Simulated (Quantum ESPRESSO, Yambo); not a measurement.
# Mg2Ge (Fm-3m): G0W0 with Yambo, start to end, part 2 of 3

Aim: the G0W0 gap of Mg2Ge (Fm-3m) on PBE, step by step.

Quantum ESPRESSO 7.5 and Yambo 5.3.0; PBE and many-body steps on it, plane waves. Known limits of the many-body steps: not at the basis limit; no spin-orbit coupling; coarse k mesh.

So far. Step 2 (Ground state): The gap is indirect, with the least direct gap 0.91 eV higher. Step 3 (Bands along the symmetry lines): The gap is 0.135 eV, as in the run before at this level.

The database entry behind the starting cell differs from later determinations by our own check (0.1 to 0.3 % short, probably kX units), so it need not match the best structure at ambient conditions.

## (4) Empty states on the mesh, 4×4×4 mesh, 116 bands

Level of this step: DFT, PBE, plane waves, norm-conserving pseudopotentials (Quantum ESPRESSO).

The sums over transitions need many empty states on a uniform mesh; this step solves for them.

Input file pw.in:

```
&control
  calculation = 'nscf'
  prefix = 'x'
  outdir = 'o'
  pseudo_dir = 'pseudo'
/
&system
  ibrav = 0
  nat = 3
  ntyp = 2
  ecutwfc = 116.0
  nbnd = 116
  force_symmorphic = .true.
/
&electrons
  conv_thr = 1e-9
  electron_maxstep = 80
  diago_full_acc = .true.
  diago_thr_init = 5e-6
/
ATOMIC_SPECIES
  Mg 24.305 Mg.upf
  Ge 72.63 Ge.upf
CELL_PARAMETERS angstrom
  0.0000000000 3.1890000000 3.1890000000
  3.1890000000 0.0000000000 3.1890000000
  3.1890000000 3.1890000000 -0.0000000000
ATOMIC_POSITIONS crystal
  Mg 0.2500000000 0.2500000000 0.2500000000
  Mg 0.7500000000 0.7500000000 0.7500000000
  Ge 0.0000000000 0.0000000000 0.0000000000
K_POINTS automatic
  4 4 4 0 0 0
```

On the command line:

```
> OMP_NUM_THREADS=1 mpirun -n 4 pw.x -nk 4 -in pw.in > pw.out
```

The program printed:

```text
[banner, memory and clock lines left out]
Program PWSCF v.7.5 starts

     Atomic positions and unit cell read from directory:
     o/x.save/

     Message from routine setup:
     using ibrav=0 with symmetry is DISCOURAGED, use correct ibrav instead

     G-vector sticks info

     bravais-lattice index     =            0
     lattice parameter (alat)  =       8.5225  a.u.
     unit-cell volume          =     437.7137 (a.u.)^3
     number of atoms/cell      =            3
     number of atomic types    =            2
     number of electrons       =        42.00
     number of Kohn-Sham states=          116
     kinetic-energy cutoff     =     116.0000  Ry
     charge density cutoff     =     464.0000  Ry
     Exchange-correlation= PBE
                           (   1   4   3   4   0   0   0)

     celldm(1)=   8.522527  celldm(2)=   0.000000  celldm(3)=   0.000000
     celldm(4)=   0.000000  celldm(5)=   0.000000  celldm(6)=   0.000000

     crystal axes: (cart. coord. in units of alat)
               a(1) = (   0.000000   0.707107   0.707107 )
               a(2) = (   0.707107   0.000000   0.707107 )
               a(3) = (   0.707107   0.707107  -0.000000 )

     reciprocal axes: (cart. coord. in units 2 pi/alat)
               b(1) = ( -0.707107  0.707107  0.707107 )
               b(2) = (  0.707107 -0.707107  0.707107 )
               b(3) = (  0.707107  0.707107 -0.707107 )
     Pseudo is Norm-conserving, Zval = 10.0
     Generated using ONCVPSP code by D. R. Hamann
     Using radial grid of 1510 points,  4 beta functions with:
     Pseudo is Norm-conserving + core correction, Zval = 22.0
     Generated using ONCVPSP code by D. R. Hamann
     Using radial grid of 1560 points,  6 beta functions with:
     Mg               10.00    24.30500     Mg( 1.00)
     Ge               22.00    72.63000     Ge( 1.00)

     48 Sym. Ops., with inversion, found

   Cartesian axes

     site n.     atom                  positions (alat units)
         1        Mg     tau(   1) = (   0.3535534   0.3535534   0.3535534  )
         2        Mg     tau(   2) = (   1.0606602   1.0606602   1.0606602  )
         3        Ge     tau(   3) = (   0.0000000   0.0000000   0.0000000  )

     number of k points=     8
                       cart. coord. in units 2pi/alat
        k(    1) = (   0.0000000   0.0000000   0.0000000), wk =   0.0312500
        k(    2) = (   0.1767767   0.1767767  -0.1767767), wk =   0.2500000
        k(    3) = (  -0.3535534  -0.3535534   0.3535534), wk =   0.1250000
[...]
k(    7) = (  -0.7071068   0.0000000   0.0000000), wk =   0.0937500
        k(    8) = (  -0.7071068   0.3535534   0.0000000), wk =   0.1875000

     Dense  grid:    74129 G-vectors     FFT dimensions: (  60,  60,  60)

     The potential is recalculated from file :
     o/x.save/charge-density

     Starting wfcs are   23 randomized atomic wfcs +   93 random wfcs

     Band Structure Calculation

     End of band structure calculation

          k = 0.0000 0.0000 0.0000 (  9257 PWs)   bands (ev):

  -155.2769-102.4054-102.4054-102.4054 -68.6299 -68.6270 -35.4075 -35.4075
   -35.4075 -35.3938 -35.3938 -35.3938 -16.1335 -16.1335 -16.1335 -16.1154
   -16.1154  -2.2447   7.5212   7.5212   7.5212   8.5667  10.3316  10.3316
    10.3316  13.6507  13.6507  13.6739  14.5997  14.5997  14.5997  18.3910
[...]
[... 3 further rows ...]
[...]
71.7452  71.7744  71.7744  71.7744

          k = 0.1768 0.1768-0.1768 (  9258 PWs)   bands (ev):

  -155.2769-102.4054-102.4054-102.4054 -68.6295 -68.6275 -35.4057 -35.4056
[...]
[... 3 further rows ...]
[...]
71.8408  71.8408  72.9589  73.5448

          k =-0.3536-0.3536 0.3536 (  9264 PWs)   bands (ev):

  -155.2769-102.4054-102.4054-102.4054 -68.6285 -68.6285 -35.4012 -35.4009
[...]
51.2502  51.5717  51.5717  51.8001  51.9257  51.9257  52.5018  52.5018
     [... 3 further rows ...]
    68.0018  69.5906  70.2637  70.2637  70.3200  70.3200  72.7050  72.9475
    72.9762  72.9762  73.6606  73.6606

          k = 0.3536 0.0000 0.0000 (  9229 PWs)   bands (ev):

     [... further k-points ...]

     highest occupied, lowest unoccupied level (ev):     7.5212    7.6559

     XML data file, pseudopotentials, collected wavefunctions
```

The job ended after 16 s (4 MPI ranks of Arm Neoverse V1, shared host; peak memory 0.62 GiB; 65 s of CPU time).

This step gave:

```yaml
gap: 0.1347 eV
k_of_the_valence_top: 0, 0, 0
k_of_the_conduction_bottom: 0, -0.5, -0.5
least_direct_gap: 1.045 eV
k_points_computed: 8
lowest_point_of_the_top_converged_band_above_the_valence_top: 63.8229 eV
```

On this mesh the gap is 0.135 eV.

## (5) Conversion and set-up

This step: Yambo 5.3.0; conversion and set-up on PBE, plane waves, norm-conserving pseudopotentials.

The states are converted to the many-body program's format and the q mesh is built.

On the command line:

```
> (cd o/x.save; p2y > p2y.log; mv SAVE ../..); yambo > setup.log
```

The program printed:

```text
 Yambo, version 5.3.0

 [02] CORE Variables Setup
 =========================

  [02.01] Unit cells
  ==================

  Cell kind             :  FCC
  Atoms in the cell     :  Mg  Ge
  number of Mg atoms    :  2
  number of Ge atoms    :  1

  List of atomic masses
  Mass of Mg    :  24.30500
  Mass of Ge    :  72.63000

  List of atomic coordinates    : [cc]
  Mg1       :  3.013168  3.013168  3.013168  order 1
  Mg2       :  9.039505  9.039505  9.039505  order 2
  Ge1       :  0.000000  0.000000  0.000000  order 3

  Alat factors          :  6.026337  6.026337  6.026337 [a.u.]
  Direct lattice volume :  437.7137 [a.u.]
  Direct lattice vectors:  A[ 1 ]  A[ 2 ]  A[ 3 ]
   A[ 1 ]:  0.000000  1.000000  1.000000  [iru]
   0.000000  6.026337  6.026337  [cc]
   A[ 2 ]:  1.000000  0.000000  1.000000  [iru]
   6.026337  0.000000  6.026337  [cc]
   A[ 3 ]:  1.000000  1.000000 -0.000000  [iru]
   6.026337  6.026337 -0.000000  [cc]

  Recip. lattice volume :  0.566695 [a.u.]
  Recip. lattice vectors:  B[ 1 ]  B[ 2 ]  B[ 3 ]
   B[ 1 ]: -0.500000  0.500000  0.500000  [iku]
  -0.521311  0.521311  0.521311  [cc]
   B[ 2 ]:  0.500000 -0.500000  0.500000  [iku]
   0.521311 -0.521311  0.521311  [cc]
   B[ 3 ]:  0.500000  0.500000 -0.500000  [iku]
   0.521311  0.521311 -0.521311  [cc]

  [02.02] Symmetries
  ==================

  Inversion symmetry    : yes
  Spatial inversion     : yes
  Inversion index       :  25
  K-space Time-reversal : no
  Magnetic symmetries   : no
  Group table correct   : yes
  Symmetries units      :  [cc]

   [S  1]:   1.0000      0.34643E-16  0.34643E-16  0.34643E-16   1.0000     -0.34643E-16 -0.34643E-16 -0.34643E-16   1.0000
   [S  2]:  -1.0000     -0.34643E-16  0.34643E-16 -0.34643E-16  -1.0000     -0.34643E-16  0.34643E-16  0.34643E-16   1.0000
   [S  3]:  -1.0000      0.34643E-16 -0.34643E-16 -0.34643E-16   1.0000      0.34643E-16  0.34643E-16 -0.34643E-16  -1.0000
[...]
[... 36 further rows ...]
   [S 47]:  0.34643E-16   1.0000     -0.34643E-16 -0.34643E-16  0.34643E-16  -1.0000       1.0000     -0.34643E-16  0.34643E-16
   [S 48]:  0.34643E-16  -1.0000      0.34643E-16 -0.34643E-16 -0.34643E-16   1.0000       1.0000      0.34643E-16 -0.34643E-16

  [02.03] Reciprocal space
  ========================

  nG shells         :   572
  nG charge         :   74129
  nG WFs            :  10807
  nC WFs            :   9272
  G-vecs. in first 57 shells:  [ Number ]
     1    9   15   27   51   59   65   89  113
    137   169   181   229   259   283   307   331   339
    387   411   459   531   537   561   609   645   701
[...]
2109  2133  2229
  ...
  Shell energy in first 57 shells:  [ mHa ]
[...]
14131.8      14539.4      14675.3      15626.5      15762.3      16305.9      16713.5      17392.9      17800.6
[...]
K/Q-points units:
  rlu = crystal or reduced units; cc = cartesian coordinates; iku = interal k-units

  K [1]          [rlu]:  0.000000  0.000000  0.000000
         WF components:   9257
  K [2]          [rlu]: -0.90851E-17  0.47927E-17  0.25000
         WF components:   9258
  K [3]          [rlu]:  0.15901E-16  0.15901E-16 -0.50000
         WF components:   9264
  K [4]          [rlu]: -0.10433E-16  0.25000      0.25000
         WF components:   9229
  K [5]          [rlu]:  0.23852E-16  0.25000     -0.50000
         WF components:   9232
  [... 2 further k-points ...]
  K [8]          [rlu]:  0.250000 -0.500000 -0.250000
         WF components:   9224

  [02.05] Energies & Occupations
  ==============================

  [X] === General ===
  [X] Electronic Temperature                        :  0.000000  0.000000 [eV K]
  [X] Bosonic    Temperature                        :  0.000000  0.000000 [eV K]
  [X] Finite Temperature mode                       : no
  [X] El. density                                   :  0.64752E+24 [cm-3]
  [X] Fermi Level                                   :  7.521219 [eV]

  [X] === Gaps and Widths ===
  [X] Conduction Band Min                           :  0.134711 [eV]
  [X] Valence Band Max                              :  0.000000 [eV]
  [X] Filled Bands                                  :  21
  [X] Empty Bands                                   :   22  116
  [X] Direct Gap                                    :  1.045468 [eV]
  [X] Direct Gap localized at k                     :  1
  [X] Indirect Gap                                  :  0.134711 [eV]
  [X] Indirect Gap between kpts                     :   1   7
  [X] Last valence band width                       :  2.717375 [eV]
  [X] 1st conduction band width                     :  2.645847 [eV]

  E @ K [1]:  [eV]
  -162.7981 -109.9266 -109.9266 -109.9266  -76.1511  -76.1482  -42.9288  -42.9288
  -42.92875 -42.91499 -42.91499 -42.91499 -23.65475 -23.65475 -23.65475 -23.63667
   -23.6367     -9.76588    -0.295222E-8 -0.121073E-8   0.00000      1.04547      2.81035      2.81035
[...]
occ @ K [1]
[...]
E @ K [2]:  [eV]
[...]
occ @ K [2]
[...]
E @ K [3]:  [eV]
[...]
occ @ K [3]
[...]
E @ K [4]:  [eV]
[...]
occ @ K [4]
[...]
E @ K [5]:  [eV]
[...]
occ @ K [5]
[...]
[... 2 further k-points ...]
  E @ K [8]:  [eV]
[...]
occ @ K [8]
[...]
0.000000  0.000000  0.000000  0.000000  0.000000  0.000000  0.000000  0.000000
   0.000000  0.000000  0.000000  0.000000  0.000000  0.000000  0.000000  0.000000

 [03] Transferred momenta grid and indexing
 ==========================================

 IBZ Q-points                                      :   8
 BZ  Q-points                                      :   64

 K/Q-points units:
 rlu = crystal or reduced units; cc = cartesian coordinates; iku = interal k-units

 Q [1]          [rlu]:  0.000000  0.000000  0.000000
 Q [2]          [rlu]: -0.35706E-16 -0.79505E-17  0.25000
 Q [3]          [rlu]:  0.15901E-16  0.15901E-16 -0.50000
[...]
Q [7]          [rlu]:  0.20865E-16 -0.50000     -0.50000
 Q [8]          [rlu]:  0.250000 -0.500000 -0.250000

  [03.01] X indexes
  =================

   [03.01.01] Sigma indexes
   ========================

 [06] Game Over & Game summary
```

Hardware: 1 MPI rank.

(Part 2 of 3 ends here.)

[Paths, hosts, dates, memory and timing lines, banners, echoed tables and standing remarks are left out of the program output.]

[Logs are printed without paths, hosts, clocks, repeated set-up lines and the standing remarks that a program may print on its own settings, such as how far it seeks lower states.]

[Runs of the session that timed out or met a known fault of the program may be left out.]

[Hosts, paths, dates, database ids (printed as entryN), source tags and the programs' standing remarks are cut or masked in the printed files.]
